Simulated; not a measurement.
**Cost against accuracy in the optics of AgBr**

How far do the settings move the optical read-outs of AgBr? The cell comes from an older database entry, whose edges can differ from later determinations, mostly by under a per cent.

Calculated with an electronic-structure code; DFT, PBE, plane-wave PAW, default files, scalar-relativistic, independent-particle optical response without local fields.

The database entry behind the starting cell differs from later determinations by our own check (about 0.6 % short of the room-temperature cell), so it need not match the best structure at ambient conditions.

**1. Starting point**

It takes space group Fm-3m (No. 225, cubic). The conventional cell has a = 5.740 Å, b = 5.740 Å, c = 5.740 Å, α = 90.00°, β = 90.00°, γ = 90.00°. Nearest to Ag lie 6 Br at 2.87 Å. Nearest to Br lie 6 Ag at 2.87 Å. Farther neighbours and most contacts between anions are not listed.

**2. Spectrum**

The spectrum is a sum over vertical transitions between filled and empty bands at the fixed density, so many empty bands are needed.

File input.yaml:

```yaml
crystal:
  lattice:
    - [0.0, 2.87015, 2.87015]
    - [2.87015, 0.0, 2.87015]
    - [2.87015, 2.87015, 0.0]
  atoms:
    - { symbol: Ag, position: [0.0, 0.0, 0.0] }
    - { symbol: Br, position: [0.5, 0.5, 0.5] }
kpoints:
  mp_grid: { grid: [7, 7, 7] }
scf:
  occupations: { method: fixed }
hamiltonian:
  xc: pbe
  pseudopotentials: { kind: paw }
output:
  optics:
    e_range: [0, 40]
    de: 0.05
    sigma: 0.1
    nscf_kmesh: { grid: [9, 9, 9] }
    bands: auto
```

On the command line:

```console
$ dft run input.yaml --threads 2 --pin off --max-ram 5120MiB --backend cpu --events-out ev --progress --plain --runs-dir out
```

Numbers of over 12 decimals in the logs are rounded to 6 here.

The program printed:

```text
[...]
Crystal: 2 atoms, lattice volume = 47.287 Å³
Basis set: ecut = 420 eV, 941 PW (Γ)
Bands: 17, of which v1, the nominal top of the filled ones, is band 13 counted from 1 (12 counted from 0)
[...]
Space group: Fm-3m (ITA 225), of the structure as read, at distance tolerance 3.6e-5 Å
k-points: 20 of 343
[...]
preconditioner: auto → none  [insulator: Δε(μ)=0.743 eV  Ē_g=10.606 eV  n_scr=14 (ndim 8)  ℏωp=22.9 eV  f_vac=0.022  ε∞_Penn≈5.7]
[...]
SCF 1 converged in 7 iterations: F = -10374.348644 eV  dr2 = 1.39e-12
[...]
SCF converged after 7 iterations
Free energy (F): -10374.348644 eV
[...]
Fermi energy:    8.135042 eV
[...]
(head of the table of spectra)
# eps_inf(xx yy zz) = 6.407148 6.407148 6.407148
# eps_inf_bands = all
# eps_inf_summed_bands(xx yy zz) = 6.387957 6.387957 6.387957
# eps_inf_completed(xx yy zz) = 6.407148 6.407148 6.407148
# k_sum = mesh_cells
# eps2_relative_error = 0.0012
# eps_inf_relative_error = 0.0037
# f_sum_n_eff(xx yy zz) = 20.117804 20.117804 20.117804 of n_electrons = 26.000000
# f_sum_n_eff_momentum_only(xx yy zz) = 13.769701 13.769701 13.769701
# n_bands = 60
# n_bands_set_by = photon_energy
# valid_up_to_ev = 48.314896
# evaluated_top_ev = 143.700000
# all_electron_strengths = true
# band_completion = completed
# lanczos_steps = 5
# wanted_up_to_ev = 35.807326
# change_inside_cells = 0.0003 (estimated)
```

It took 19 s on 2 threads of Arm Neoverse V2, shared host; peak memory 0.62 GiB; 37 s of CPU time.

Numbers from this step:

```
electronic dielectric constant ε∞, mean over x, y and z (by symmetry where fewer were run)                                                          : 6.407
absorption onset, first axis (α over 10⁴ cm⁻¹, or the direct gap if that lies higher)                                                               : 2.607 eV
main peak of Im epsilon, first axis                                                                                                                 : 4.493 eV
photocurrent from vertical transitions in a film 500 nm thick on a perfect mirror (two passes), AM1.5G, no front reflection, all carriers collected : 4.934 mA/cm²
least direct gap on the mesh                                                                                                                        : 2.607 eV
bands summed                                                                                                                                        : 60
spectra valid up to                                                                                                                                 : 48.31 eV
program's estimate of the k-sum error in Im epsilon                                                                                                 : 0.12 %
electrons in the f-sum                                                                                                                              : 20.12
```

The Im ε, any direction has structure finer than the step of the table below, so its rows give means over 1 eV, whole bins alone (the curve runs from 0 to 40 eV). Peaks (eV: height): 4.5: 13.3, 7.8: 5.49.

The Im ε, any direction by photon energy; means over each step:

photon energy (eV), Im ε, any direction and a bar:
```
        1        0.0 
        2        0.0 
        3        2.1 ########
        4        8.2 ##############################
        5        8.1 ##############################
        6        4.6 #################
        7        3.7 ##############
        8        5.0 ###################
        9        3.9 ##############
       10        3.9 ##############
       11        3.0 ###########
       12        2.1 ########
       13        1.1 ####
       14        1.0 ####
       15        1.1 ####
       16        1.1 ####
       17        1.0 ####
       18        1.1 ####
       19        1.0 ####
       20        0.8 ###
       21        0.7 ###
       22        0.6 ##
       23        0.5 ##
       24        0.6 ##
       25        0.6 ##
       26        0.5 ##
       27        0.5 ##
       28        0.5 ##
       29        0.6 ##
       30        0.6 ##
       31        0.6 ##
       32        0.5 ##
       33        0.5 ##
       34        0.4 #
       35        0.3 #
       36        0.3 #
       37        0.3 #
       38        0.3 #
       39        0.4 #
```

**3. Settings drawn wide**

A setting or two is moved away from the usual value to see whether the spectrum cares.

Edit input.yaml of step 2 so:

```diff
@@ -12,2 +12,3 @@
   occupations: { method: fixed }
+  mixing: { algorithm: anderson, beta: 0.1 }
 hamiltonian:
```

The program printed:

```text
[...]
Crystal: 2 atoms, lattice volume = 47.287 Å³
Basis set: ecut = 420 eV, 941 PW (Γ)
Bands: 17, of which v1, the nominal top of the filled ones, is band 13 counted from 1 (12 counted from 0)
[...]
k-points: 20 of 343
[...]
SCF 1 converged in 11 iterations: F = -10374.348644 eV  dr2 = 3.38e-13
[...]
SCF converged after 11 iterations
[...]
Free energy (F): -10374.348644 eV
[...]
Fermi energy:    8.135043 eV
[...]
(head of the table of spectra)
# eps_inf(xx yy zz) = 6.407148 6.407148 6.407148
# eps_inf_bands = all
# eps_inf_summed_bands(xx yy zz) = 6.387958 6.387958 6.387958
# eps_inf_completed(xx yy zz) = 6.407148 6.407148 6.407148
# k_sum = mesh_cells
# eps2_relative_error = 0.0012
# eps_inf_relative_error = 0.0037
# f_sum_n_eff(xx yy zz) = 20.117804 20.117804 20.117804 of n_electrons = 26.000000
# f_sum_n_eff_momentum_only(xx yy zz) = 13.769701 13.769701 13.769701
# n_bands = 60
# n_bands_set_by = photon_energy
# valid_up_to_ev = 48.314896
# evaluated_top_ev = 143.700000
# all_electron_strengths = true
# band_completion = completed
# lanczos_steps = 5
# wanted_up_to_ev = 35.807326
# change_inside_cells = 0.0003 (estimated)
```

Elapsed: 18 s, on 2 threads; peak memory 0.62 GiB; 36 s of CPU time.

The Im ε has structure finer than the step of the table below, so its rows give means over 1 eV, whole bins alone (the curve runs from 0 to 40 eV). Peaks (eV: height): base run 4.5: 13.3, 7.8: 5.49; settings drawn wide 4.5: 13.3, 7.8: 5.49.

The runs together. The Im ε by photon energy; means over each step:

```
photon energy (eV)  base run  settings drawn wide
                 1         0                    0
                 2   0.00309              0.00309
                 3      2.07                 2.07
                 4      8.17                 8.17
                 5      8.10                 8.10
                 6      4.59                 4.59
                 7      3.72                 3.72
                 8      5.05                 5.05
                 9      3.90                 3.90
                10      3.93                 3.93
                11      2.95                 2.95
                12      2.14                 2.14
                13      1.11                 1.11
                14      1.00                 1.00
                15      1.09                 1.09
                16      1.09                 1.09
                17     0.985                0.985
                18      1.06                 1.06
                19      1.01                 1.01
                20     0.792                0.792
                21     0.699                0.699
                22     0.581                0.581
                23     0.545                0.545
                24     0.612                0.612
                25     0.552                0.552
                26     0.495                0.495
                27     0.545                0.545
                28     0.541                0.541
                29     0.564                0.564
                30     0.626                0.626
                31     0.563                0.563
                32     0.544                0.544
                33     0.478                0.478
                34     0.355                0.355
                35     0.310                0.310
                36     0.306                0.306
                37     0.322                0.322
                38     0.347                0.347
                39     0.398                0.398
```

ε∞ stays at 6.41, the least direct gap stays at 2.61 eV, the onset stays at 2.61 eV and the main peak stays at 4.49 eV, at about the same cost.

**4. A changed input**

In this try the input is made faulty on purpose, to show what that does.

Edit input.yaml of step 3 so:

```diff
@@ -12,3 +12,3 @@
   occupations: { method: fixed }
-  mixing: { algorithm: anderson, beta: 0.1 }
+  max_iter: 60
 hamiltonian:
@@ -20,3 +20,3 @@
     de: 0.05
-    sigma: 0.1
+    sigma: "0.1 nm"
     nscf_kmesh: { grid: [9, 9, 9] }
```

The program printed:

```text
Error: YAML parse error: error: line 21 column 12: expected [energy], got [length] (`nm`)
  --> <input>:21:12
   |
19 |     e_range: [0, 40]
20 |     de: 0.05
21 |     sigma: "0.1 nm"
   |            ^ expected [energy], got [length] (`nm`)
22 |     nscf_kmesh: { grid: [9, 9, 9] }
23 |     bands: auto
   |
```

Run time: 0.01 s. Hardware: 2 threads; peak memory 0.09 GiB.

The run ended with an error.

The program's message: “Error: YAML parse error: error: line 21 column 12: expected [energy], got [length] (`nm`)”

The change that led to it: output.optics.sigma = "0.1 nm".

The base run's input doesn't have this fault.

**5. Settings drawn wide**

Against step 2, at the same geometry, the k-mesh and the accuracy preset change.

A run with unusual but legal settings.

input.yaml, the sections that differ from step 4:

```yaml
kpoints:
  mp_grid: { grid: [9, 9, 9] }
scf:
  occupations: { method: fixed }
output:
  optics:
    e_range: [0, 40]
    de: 0.05
    sigma: 0.1
    nscf_kmesh: { grid: [9, 9, 9] }
    bands: auto
accuracy: high
# crystal, hamiltonian: as in step 4
```

The program printed:

```text
[...]
Crystal: 2 atoms, lattice volume = 47.287 Å³
Basis set: ecut = 420 eV, 941 PW (Γ)
Bands: 17, of which v1, the nominal top of the filled ones, is band 13 counted from 1 (12 counted from 0)
[...]
k-points: 35 of 729
[...]
SCF 1 converged in 7 iterations: F = -10374.348963 eV  dr2 = 7.55e-13
[...]
SCF converged after 7 iterations
Free energy (F): -10374.348963 eV
[...]
Fermi energy:    8.163302 eV
[...]
(head of the table of spectra)
# eps_inf(xx yy zz) = 6.406711 6.406711 6.406711
# eps_inf_bands = all
# eps_inf_summed_bands(xx yy zz) = 6.387519 6.387519 6.387519
# eps_inf_completed(xx yy zz) = 6.406711 6.406711 6.406711
# k_sum = mesh_cells
# eps2_relative_error = 0.0012
# eps_inf_relative_error = 0.0037
# f_sum_n_eff(xx yy zz) = 20.117747 20.117747 20.117747 of n_electrons = 26.000000
# f_sum_n_eff_momentum_only(xx yy zz) = 13.769712 13.769712 13.769712
# n_bands = 60
# n_bands_set_by = photon_energy
# valid_up_to_ev = 48.315028
# evaluated_top_ev = 143.700000
# all_electron_strengths = true
# band_completion = completed
# lanczos_steps = 5
# wanted_up_to_ev = 35.807326
# change_inside_cells = 0.0003 (estimated)
```

It took 19 s on 2 threads; peak memory 0.62 GiB; 37 s of CPU time.

Numbers from this step:

| Item | Value |
| --- | --- |
| photocurrent from vertical transitions in a film 500 nm thick on a perfect mirror (two passes), AM1.5G, no front reflection, all carriers collected | 4.932 mA/cm² |
| spectra valid up to | 48.32 eV |

The Im ε has structure finer than the step of the table below, so its rows give means over 1 eV, whole bins alone (the curve runs from 0 to 40 eV). Peaks (eV: height): base run 4.5: 13.3, 7.8: 5.49; settings drawn wide 4.5: 13.3, 7.8: 5.49.

The runs together. The Im ε by photon energy; means over each step:

```
photon energy (eV)  base run  settings drawn wide
                 1         0                    0
                 2   0.00309              0.00307
                 3      2.07                 2.07
                 4      8.17                 8.17
                 5      8.10                 8.10
                 6      4.59                 4.59
                 7      3.72                 3.72
                 8      5.05                 5.05
                 9      3.90                 3.90
                10      3.93                 3.93
                11      2.95                 2.95
                12      2.14                 2.14
                13      1.11                 1.11
                14      1.00                 1.00
                15      1.09                 1.09
                16      1.09                 1.09
                17     0.985                0.985
                18      1.06                 1.06
                19      1.01                 1.01
                20     0.792                0.792
                21     0.699                0.699
                22     0.581                0.581
                23     0.545                0.545
                24     0.612                0.612
                25     0.552                0.552
                26     0.495                0.495
                27     0.545                0.545
                28     0.541                0.541
                29     0.564                0.564
                30     0.626                0.626
                31     0.563                0.563
                32     0.544                0.544
                33     0.478                0.478
                34     0.355                0.355
                35     0.310                0.310
                36     0.306                0.306
                37     0.322                0.322
                38     0.347                0.347
                39     0.398                0.398
```

ε∞ stays at 6.41, the least direct gap stays at 2.61 eV, the onset stays at 2.61 eV and the main peak stays at 4.49 eV, at about the same cost.

**6. The ladder**

Missteps, static runs and runs along another axis are left out of this table.

Times are for 2 threads of Arm Neoverse V2, shared host. Results by setting:

```
no.                  run  electronic dielectric constant ε∞, mean over x, y and z (by symmetry where fewer were run)  absorption onset, first axis (α over 10⁴ cm⁻¹, or the direct gap if that lies higher) (eV)  main peak of Im epsilon, first axis (eV)  time  memory (GiB)
  1             spectrum                                                                                       6.407                                                                                       2.607                                     4.493  19 s          0.62
  2  settings drawn wide                                                                                       6.407                                                                                       2.607                                     4.493  18 s          0.62
  3  settings drawn wide                                                                                       6.407                                                                                       2.607                                     4.493  19 s          0.62
```

**7. Results**

```yaml
electronic_dielectric_constant_eps_infinity_mean_over_x_y_and_z_by_symmetry_where_fewer_were_run_independent_particles: 6.41
absorption_onset_first_axis_alpha_over_1e4_cm_minus1_or_the_direct_gap_if_that_lies_higher: 2.61 eV
main_peak_of_im_epsilon_first_axis: 4.49 eV
photocurrent_from_vertical_transitions_in_a_film_500_nm_thick_on_a_perfect_mirror_two_passes_am1p5g_no_front_reflection_all_carriers_collected: 4.93 mA/cm²
```

What this shows: ε∞ changes by under 1 % in “settings drawn wide” and “settings drawn wide”. Lines 0.1 eV wide carry a tail of absorption under the direct gap, past the threshold already at 2.54 eV. Excitons and phonon-assisted transitions are missing, and so are local fields; PBE gaps are as a rule too small, which pulls the onset down and ε∞ up. In the base run ε includes the program's bounded estimate of what the bands above those summed add.

[Logs are printed without paths, hosts, clocks, repeated set-up lines and the standing remarks that a program may print on its own settings, such as how far it seeks lower states.]

[Hosts, paths, dates, database ids (printed as entryN), source tags and the programs' standing remarks are cut or masked in the printed files.]
